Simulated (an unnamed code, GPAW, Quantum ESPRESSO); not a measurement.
# Bands by layer and vacuum level of monolayer H-TaSe2, part 2 of 3

Aim: the bands that angle-resolved photoemission would see on monolayer H-TaSe2, and the vacuum level. The plain 1×1 cell leaves out the charge-density wave that the real sheet forms. Spin–orbit coupling is left out of the bands unless a step names it.

From the literature, measured:
- Band energy, lower non-dispersive band, below Fermi level: 0.9 eV (ARPES; MBE-grown monolayer on bilayer graphene; 10 K; Weak non-dispersive state, seen in the graphene K-point spectrum and overlapping graphene pi bands; charge density wave phase). “Controlling structure and interfacial interaction of monolayer TaSe2 on bilayer graphene”, 2024, pmc:11018566.
- Band energy, second non-dispersive CDW state, below Fermi level: 0.9 eV (ARPES; MBE monolayer on bilayer graphene; Weak non-dispersive feature seen near graphene K point, overlapping graphene pi bands; charge-density-wave phase on a substrate.). “Controlling structure and interfacial interaction of monolayer TaSe2 on bilayer graphene”, 2024, arxiv:2407.19207.

unnamed code, Quantum ESPRESSO 7.5 and GPAW 26.7.0; DFT, LDA, plane-wave PAW, default files, scalar-relativistic (the session's first sound run).

So far, work function, upper face (eV): step 3 (relaxation) 5.60.

**4. Bands by layer (continued)**

From the Fermi level. Planar mean, electrostatic potential against z:

z (Å), planar mean, electrostatic potential (eV) and a bar from the least value:
```
      0.0        5.6 ##############################
      0.5        5.6 ##############################
      1.0        5.6 ##############################
      1.5        5.6 ##############################
      2.0        5.6 ##############################
      2.5        5.6 ##############################
      3.0        5.6 ##############################
      3.5        5.6 ##############################
      4.0        5.6 ##############################
      4.5        5.6 ##############################
      5.0        5.6 ##############################
      5.5        5.5 ##############################
      6.0        5.0 #############################
      6.5        2.9 ##########################
      7.0       -2.5 ##################
      7.5       -4.1 ################
      8.0       -5.0 ##############
      8.5       -7.1 ###########
      9.0      -14.6 
      9.5      -12.4 ###
     10.0       -5.9 #############
     10.5       -4.7 ###############
     11.0       -3.8 ################
     11.5       -1.0 ####################
     12.0        4.0 ############################
     12.5        5.3 ##############################
     13.0        5.5 ##############################
     13.5        5.6 ##############################
     14.0        5.6 ##############################
     14.5        5.6 ##############################
     15.0        5.6 ##############################
     15.5        5.6 ##############################
     16.0        5.6 ##############################
     16.5        5.6 ##############################
     17.0        5.6 ##############################
     17.5        5.6 ##############################
     18.0        5.6 ##############################
```

Shapes are the site's partial DOS without matrix elements, which overweights lines from ligand s bands. Intensity against emission energy less the core level's binding energy, zero at the Fermi level; read off at these points; values in % of the unpolarised maximum:

| emission energy less the core level's binding energy (eV) | Se K-beta valence | Se K-beta valence, E along x | Se K-beta valence, E along y | Se K-beta valence, E along z | Se L3-N1 | Ta L-beta5 |
| --- | --- | --- | --- | --- | --- | --- |
| -16.0 | 1.82 | 1.78 | 1.78 | 1.88 | 3.56 | 8.65 |
| -15.0 | 2.37 | 2.31 | 2.31 | 2.49 | 8.30 | 11.5 |
| -14.0 | 3.34 | 3.26 | 3.26 | 3.50 | 27.8 | 15.4 |
| -13.0 | 4.44 | 4.38 | 4.38 | 4.54 | 77.4 | 19.5 |
| -12.0 | 4.63 | 4.59 | 4.59 | 4.72 | 63.6 | 21.3 |
| -11.0 | 4.80 | 4.79 | 4.79 | 4.82 | 13.2 | 20.7 |
| -10.0 | 5.88 | 5.91 | 5.91 | 5.82 | 5.10 | 20.8 |
| -9.0 | 8.01 | 8.11 | 8.11 | 7.80 | 2.77 | 23.4 |
| -8.0 | 12.0 | 12.3 | 12.3 | 11.5 | 1.86 | 29.3 |
| -7.0 | 20.5 | 21.2 | 21.2 | 18.9 | 1.58 | 39.6 |
| -6.0 | 39.7 | 41.6 | 41.6 | 35.8 | 2.44 | 55.1 |
| -5.0 | 68.1 | 70.3 | 70.3 | 63.8 | 4.66 | 73.2 |
| -4.0 | 87.6 | 85.2 | 85.2 | 92.2 | 6.40 | 88.6 |
| -3.0 | 96.4 | 94.8 | 94.8 | 99.4 | 3.91 | 98.0 |
| -2.5 | 99.0 | 97.4 | 97.4 | 102 | 2.94 | 99.9 |
| -2.0 | 100.0 | 95.7 | 95.7 | 108 | 2.85 | 99.4 |
| -1.7 | 99.1 | 93.0 | 93.0 | 111 | 3.13 | 98.0 |
| -1.0 | 85.1 | 78.3 | 78.3 | 98.4 | 2.21 | 91.2 |
| 0.0 | 48.1 | 44.5 | 44.5 | 54.9 | 1.08 | 74.3 |
| 1.0 | 24.2 | 22.5 | 22.5 | 27.2 | 0.484 | 54.1 |

Shapes are the site's partial DOS without matrix elements, which overweights lines from ligand s bands. Emission peaks, by row:

| line | energy (eV) | height (%) |
| --- | --- | --- |
| Se K-beta valence | -2 | 100 |
| Se K-beta valence, E along x | -2.45 | 97.45 |
| Se K-beta valence, E along y | -2.45 | 97.45 |
| Se K-beta valence, E along z | -1.65 | 111.2 |
| Se L3-N1 | -12.55 | 100 |
| Se L3-N1 | -3.85 | 6.588 |
| Ta L-beta5 | -2.35 | 100 |

Broadened DOS, unweighted empty DOS against E, zero at the Fermi level; read off at these points:

E (eV), broadened DOS, unweighted empty DOS (states/eV/cell) and a bar:
```
    -0.93       0.00 
    -0.72       0.00 
    -0.53       0.02 
    -0.23       0.31 ##
    -0.03       0.88 ######
     0.17       1.32 #########
     0.28       1.33 ##########
     0.38       1.22 #########
     0.57       0.79 ######
     0.88       0.19 #
     1.07       0.04 
     1.27       0.01 
     1.48       0.00 
     1.68       0.00 
     1.98       0.04 
     2.17       0.25 ##
     2.38       0.82 ######
     2.58       1.68 ############
     2.88       2.75 ####################
     3.08       3.52 #########################
     3.27       4.12 ##############################
     3.38       4.18 ##############################
     3.48       4.11 #############################
     3.67       3.76 ###########################
     3.98       3.00 ######################
     4.17       2.36 #################
     4.38       1.72 ############
     4.58       1.40 ##########
     4.78       1.71 ############
     5.08       2.59 ###################
     5.17       2.66 ###################
     5.28       2.58 ###################
     5.47       2.20 ################
```

Recipe: projected DOS times atomic cross section and asymmetry factor (linear light, 30° from the polarisation), occupied states only, Fermi edge at 77 K, a Lorentzian width of 0.2 eV growing by 0 eV per eV of binding energy, and a resolution of 0.3 eV. Each atom is damped by exp[−depth/(λ cos θ)], θ = 30° from the normal, λ from the universal curve. The files freeze Ta 4f, so the spectra stop above those lines. Curves are cut 10 eV under the photon energy, above any shell that the free atom's threshold puts out of reach, or at the lower edge of the window: 11.2 eV at 21.2 eV, 16.2 eV at 60 eV, 16.2 eV at 1486.7 eV, 16.2 eV at 2984.3 eV and 16.2 eV at 5950 eV. A star in tables and legends marks shells that hold the states left over by the projection (1.1 % of the filled ones), a stand-in for orbitals that the files don't project on. Matrix elements of the solid and inelastic losses aren't modelled, nor non-dipole terms, which matter above 3 keV.

Share of each shell in the spectrum's area (%), by photon energy:

| shell | 21.2 eV | 60 eV | 1486.7 eV | 2984.3 eV | 5950 eV |
| --- | --- | --- | --- | --- | --- |
| Se 4s | 0.0 | 18.4 | 29.3 | 35.8 | 47.5 |
| Se 4p | 61.5 | 9.9 | 39.5 | 32.2 | 24.7 |
| Ta 6s | 0.0 | 0.3 | 1.0 | 1.5 | 2.4 |
| Ta 5d | 38.3 | 71.2 | 30.0 | 30.3 | 25.0 |

Regions along c: top from 10.4 to 14.8 Å, middle from 8.6 to 9.8 Å.

States with weight above 0.08 nearest the zero at K of the zone, within the window kept, -5.8 to 3.0 eV (levels that the program groups as degenerate share a row):

| E (eV) | weight, total | weight, top | weight, middle | spin |
| --- | --- | --- | --- | --- |
| -3.30 | 1.00 | 0.24 | 0.34 | down |
| -3.30 | 1.00 | 0.24 | 0.34 | up |
| -2.81 | 1.00 | 0.39 | 0.04 | down |
| -2.81 | 1.00 | 0.39 | 0.04 | up |
| -1.77 | 1.00 | 0.28 | 0.17 | down |
| -1.77 | 1.00 | 0.28 | 0.17 | up |
| 0.71 | 1.00 | 0.11 | 0.65 | down |
| 0.71 | 1.00 | 0.11 | 0.65 | up |
| 2.41 | 1.00 | 0.04 | 0.63 | down |
| 2.41 | 1.00 | 0.04 | 0.63 | up |

States with weight above 0.08 nearest the zero at Γ of the zone, within the window kept, -5.8 to 3.0 eV (levels that the program groups as degenerate share a row):

| E (eV) | weight, total | weight, top | weight, middle | spin |
| --- | --- | --- | --- | --- |
| -5.69 | 1.00 | 0.22 | 0.40 | down |
| -5.69 | 1.00 | 0.22 | 0.40 | up |
| -1.87 | 2.00 | 0.26 | 0.98 | down |
| -1.87 | 2.00 | 0.26 | 0.98 | up |
| -1.72 | 1.00 | 0.32 | 0.07 | down |
| -1.72 | 1.00 | 0.32 | 0.07 | up |
| -0.70 | 2.00 | 0.43 | 0.44 | down |
| -0.70 | 2.00 | 0.43 | 0.44 | up |
| 0.57 | 1.00 | 0.20 | 0.28 | down |
| 0.57 | 1.00 | 0.20 | 0.28 | up |

States with weight above 0.08 nearest the zero at M of the zone, within the window kept, -5.8 to 3.0 eV (levels that the program groups as degenerate share a row):

| E (eV) | weight, total | weight, top | weight, middle | spin |
| --- | --- | --- | --- | --- |
| -3.69 | 1.00 | 0.23 | 0.36 | down |
| -3.69 | 1.00 | 0.23 | 0.36 | up |
| -2.50 | 1.00 | 0.23 | 0.19 | down |
| -2.50 | 1.00 | 0.23 | 0.19 | up |
| -1.60 | 1.00 | 0.31 | 0.13 | down |
| -1.60 | 1.00 | 0.31 | 0.13 | up |
| -0.70 | 1.00 | 0.33 | 0.09 | down |
| -0.70 | 1.00 | 0.33 | 0.09 | up |
| -0.38 | 1.00 | 0.14 | 0.45 | down |
| -0.38 | 1.00 | 0.14 | 0.45 | up |

The largest force component on a free atom is 0.108 eV/Å. The relaxation held a dispersion term that this run leaves out, so the two needn't agree; the term doesn't enter the levels. The starting moments died away, so the state found is non-magnetic. At the Fermi level the DOS is 2.54 states/eV a cell, and on the broadened curves Ta 5d holds 69 % of the total there.

**5. Quantum ESPRESSO: self-consistent run**

This step: DFT, LDA, plane waves, ultrasoft GBRV pseudopotentials, scalar-relativistic (Quantum ESPRESSO 7.5).

The main run's cell is run in Quantum ESPRESSO, with other potentials, to see which digits hang on the program.

scf.in

```
&control
  calculation = 'scf'
  prefix = 'pes'
  outdir = './tmp'
  pseudo_dir = './pp'
  tprnfor = .true.
/
&system
  ibrav = 0
  nat = 3
  ntyp = 2
  ecutwfc = 40.0
  ecutrho = 200.0
  occupations = 'smearing'
  nbnd = 21
  smearing = 'fd'
  degauss = 0.00367
  nspin = 2
  starting_magnetization(2) = -0.046
/
&electrons
  conv_thr = 3e-09
  mixing_beta = 0.3
  electron_maxstep = 120
  mixing_mode = 'local-TF'
/
ATOMIC_SPECIES
Se 78.9710 se_lda_v1.uspp.F.UPF
Ta 180.9479 ta_lda_v1.uspp.F.UPF
CELL_PARAMETERS angstrom
 3.361257090 -0.000000000 0.000000000
 -1.680628545 2.910934029 -0.000000000
 0.000000000 -0.000000000 18.330275600
ATOMIC_POSITIONS crystal
Se 0.333333333 0.666666667 0.590729742
Ta 0.666666667 0.333333333 0.500026919
Se 0.333333333 0.666666667 0.409324475
K_POINTS automatic
12 12 1 0 0 0
```

On the command line:

```sh
$ OMP_NUM_THREADS=1 mpirun -n 8 pw.x -nk 8 -in scf.in > scf.out
```

Numbers from this step:

```yaml
free_energy: -3108.4529 eV
fermi_energy: -0.2382 eV
```

**6. Quantum ESPRESSO: planar potential**

pp.x writes the bare plus Hartree potential and average.x takes its planar mean, whose flat part in the vacuum is the vacuum level.

pp.in

```
&inputpp
  prefix = 'pes'
  outdir = './tmp'
  filplot = 'v.dat'
  plot_num = 11
/
```

average.in

```
1
v.dat
1.0
400
3
3.779
```

On the command line:

```sh
$ OMP_NUM_THREADS=1 pp.x -in pp.in > pp.out
$ OMP_NUM_THREADS=1 average.x < average.in > average.out
```

Numbers from this step:

| Property | Result |
| --- | --- |
| work function, upper face | 5.606 eV |
| work function, lower face | 5.606 eV |

From the Fermi level. The planar mean, electrostatic potential by z:

| z (Å) | planar mean, electrostatic potential (eV) |
| --- | --- |
| 0.0 | 5.61 |
| 0.5 | 5.61 |
| 1.0 | 5.61 |
| 1.5 | 5.61 |
| 2.0 | 5.61 |
| 2.5 | 5.61 |
| 3.0 | 5.61 |
| 3.5 | 5.61 |
| 4.0 | 5.60 |
| 4.5 | 5.60 |
| 5.0 | 5.58 |
| 5.5 | 5.49 |
| 6.0 | 5.05 |
| 6.5 | 3.05 |
| 7.0 | -5.52 |
| 7.5 | -15.4 |
| 8.0 | -8.19 |
| 8.5 | -5.23 |
| 9.0 | -6.08 |
| 9.5 | -6.00 |
| 10.0 | -4.92 |
| 10.5 | -11.7 |
| 11.0 | -13.8 |
| 11.5 | -1.29 |
| 12.0 | 4.07 |
| 12.5 | 5.28 |
| 13.0 | 5.54 |
| 13.5 | 5.59 |
| 14.0 | 5.60 |
| 14.5 | 5.61 |
| 15.0 | 5.61 |
| 15.5 | 5.61 |
| 16.0 | 5.61 |
| 16.5 | 5.61 |
| 17.0 | 5.61 |
| 17.5 | 5.61 |
| 18.0 | 5.61 |

**7. Projected DOS and spectra**

projwfc.x splits the states by atom and shell, which the spectra need, since each shell has its own cross section.

projwfc.in

```
&projwfc
  prefix = 'pes'
  outdir = './tmp'
  filpdos = 'pes'
  ngauss = 0
  degauss = 0.01102
  DeltaE = 0.05
  Emin = -30.24
  Emax = 11.76
/
```

On the command line:

```sh
$ OMP_NUM_THREADS=1 mpirun -n 8 projwfc.x -in projwfc.in > projwfc.out
```

This step gave:

- share of occupied states in no projected shell: 0.0057 of the occupied states in the window

**8. Quantum ESPRESSO: bands**

The bands are solved at chosen points on the fixed potential, and their plane-wave coefficients give each state's share by layer.

bands.in

```
&control
  calculation = 'bands'
  prefix = 'pes'
  outdir = './tmp'
  pseudo_dir = './pp'
  verbosity = 'high'
/
&system
  ibrav = 0
  nat = 3
  ntyp = 2
  ecutwfc = 40.0
  ecutrho = 200.0
  occupations = 'smearing'
  nbnd = 21
  smearing = 'fd'
  degauss = 0.00367
  nspin = 2
  starting_magnetization(2) = -0.046
/
&electrons
  conv_thr = 3e-09
  mixing_beta = 0.3
  electron_maxstep = 120
  mixing_mode = 'local-TF'
  diago_full_acc = .true.
/
ATOMIC_SPECIES
Se 78.9710 se_lda_v1.uspp.F.UPF
Ta 180.9479 ta_lda_v1.uspp.F.UPF
CELL_PARAMETERS angstrom
 3.361257090 -0.000000000 0.000000000
 -1.680628545 2.910934029 -0.000000000
 0.000000000 -0.000000000 18.330275600
ATOMIC_POSITIONS crystal
Se 0.333333333 0.666666667 0.590729742
Ta 0.666666667 0.333333333 0.500026919
Se 0.333333333 0.666666667 0.409324475
K_POINTS crystal
48
 0.33333333 0.33333333 0.00000000 1
 0.31666667 0.31666667 0.00000000 1
 0.30000000 0.30000000 0.00000000 1
 0.28333333 0.28333333 0.00000000 1
 0.26666667 0.26666667 0.00000000 1
 0.25000000 0.25000000 0.00000000 1
 ! [... 40 more points ...]
 0.36666667 0.26666667 0.00000000 1
 0.35000000 0.30000000 0.00000000 1
```

On the command line:

```sh
$ OMP_NUM_THREADS=1 mpirun -n 8 pw.x -nk 8 -in bands.in > bands.out
```

A(k,E), total, spin up over k along the path and E. Zero: Fermi level.

Ten even steps from '_' (0.01 eV⁻¹) to '@' (3.29 eV⁻¹), each cell a mean:
```
__::======..::--****--..__..--**++**##**--..________::==::__
==--____..======::______________......__________________--==
____________________________________________________________
____________________________________________________________
--..________________..........__________________________..--
::--==::______..--==============--..______________..--==--::
______--========::______________::==--..__....::====::______
__________..::--====++%%%%%%++--....::++##%%%%##::__________
______::======--::==++--::--++########**==::..::==..________
--====--..::====####++**##**++++%%##++==++++====++##++====--
::..____----..----==%%@@%%@@@@++....--++==::......::--....::
--::::++----====++++--______::++==..____::==========**++----
++**%%**==--==----::__________..====::____________..::++**++
==**++++--==::--::______________..==--==::--==========++++==
==::..::##**++::__________________..==**%%==::..........::==
========::==++--__________________..--::..--==========----==
****++==--..__::==::__________..==--::----________....++##**
__________________--==========--..______::==--..::====::____
______________________......________________::----..________
____________________________________________________________
____________________________________________________________
____________________________________________________________
```
Columns: k along the path (Å⁻¹) from 0 to 2.95; rows upwards: E (eV) from -7.7 to 3.07.

Peaks of A(k,E) at the labelled points: for each region the eleven nearest the zero at most, each over 6 % of that point's highest, and the highest may be left out; weight and spread sum the levels within three half widths or 0.3 eV, so near peaks share levels. Peaks of the spectral function, the first 40 of 56 rows:

| point | weight on | E (eV) | A (1/eV) | weight near the peak | rms spread of levels (eV) |
| --- | --- | --- | --- | --- | --- |
| K | total | -4.82 | 9.432 | 4 | 0.061 |
| K | total | -4.78 | 9.447 | 4 | 0.061 |
| K | total | -3.92 | 6.752 | 2 | 0 |
| K | total | -3.3 | 6.872 | 2 | 0 |
| K | total | -2.82 | 6.738 | 2 | 0 |
| K | total | -1.76 | 6.451 | 2 | 0 |
| K | total | 0.72 | 6.399 | 2 | 0 |
| K | total | 2.4 | 6.388 | 2 | 0 |
| K | top | -4.76 | 2.763 | 1.152 | 0.061 |
| K | top | -3.92 | 1.934 | 0.573 | 0 |
| K | top | -3.3 | 1.733 | 0.491 | 0 |
| K | top | -2.82 | 2.614 | 0.793 | 0 |
| K | top | -1.76 | 1.833 | 0.567 | 0 |
| K | top | 0.72 | 0.706 | 0.219 | 0 |
| K | top | 2.4 | 0.246 | 0.073 | 0 |
| K | middle | -4.84 | 0.924 | 0.376 | 0.061 |
| K | middle | -3.92 | 1.101 | 0.324 | 0 |
| K | middle | -3.3 | 2.007 | 0.616 | 0 |
| K | middle | -2.82 | 0.322 | 0.069 | 0 |
| K | middle | -1.76 | 0.798 | 0.245 | 0 |
| K | middle | 0.72 | 3.848 | 1.208 | 0 |
| K | middle | 2.4 | 3.643 | 1.146 | 0 |
| Γ | total | -5.7 | 6.377 | 2 | 0 |
| Γ | total | -1.86 | 14.71 | 6 | 0.074 |
| Γ | total | -0.7 | 12.91 | 4 | 0 |
| Γ | total | 0.58 | 6.466 | 2 | 0 |
| Γ | top | -5.7 | 1.407 | 0.441 | 0 |
| Γ | top | -1.86 | 2.409 | 1.189 | 0.078 |
| Γ | top | -1.74 | 2.593 | 1.189 | 0.078 |
| Γ | top | -0.7 | 2.876 | 0.892 | 0 |
| Γ | top | 0.58 | 1.32 | 0.407 | 0 |
| Γ | middle | -5.7 | 2.362 | 0.741 | 0 |
| Γ | middle | -1.88 | 5.764 | 1.889 | 0.036 |
| Γ | middle | -0.7 | 2.14 | 0.656 | 0 |
| Γ | middle | 0.58 | 1.605 | 0.498 | 0 |
| M | total | -5.84 | 6.414 | 2 | 0 |
| M | total | -4.56 | 6.518 | 2 | 0 |
| M | total | -3.7 | 6.487 | 2 | 0 |
| M | total | -2.5 | 6.546 | 2 | 0 |
| M | total | -1.6 | 6.589 | 2 | 0 |

(Continued in part 3 of 3.)

[Logs are printed without paths, hosts, clocks, repeated set-up lines and the standing remarks that a program may print on its own settings, such as how far it seeks lower states.]

[Hosts, paths, dates, database ids (printed as entryN), source tags and the programs' standing remarks are cut or masked in the printed files.]

[Maps of the electrostatic potential energy from the unnamed code leave out the sawtooth potential of an applied field or a dipole correction, so their vacuum need not be flat; work functions include it.]
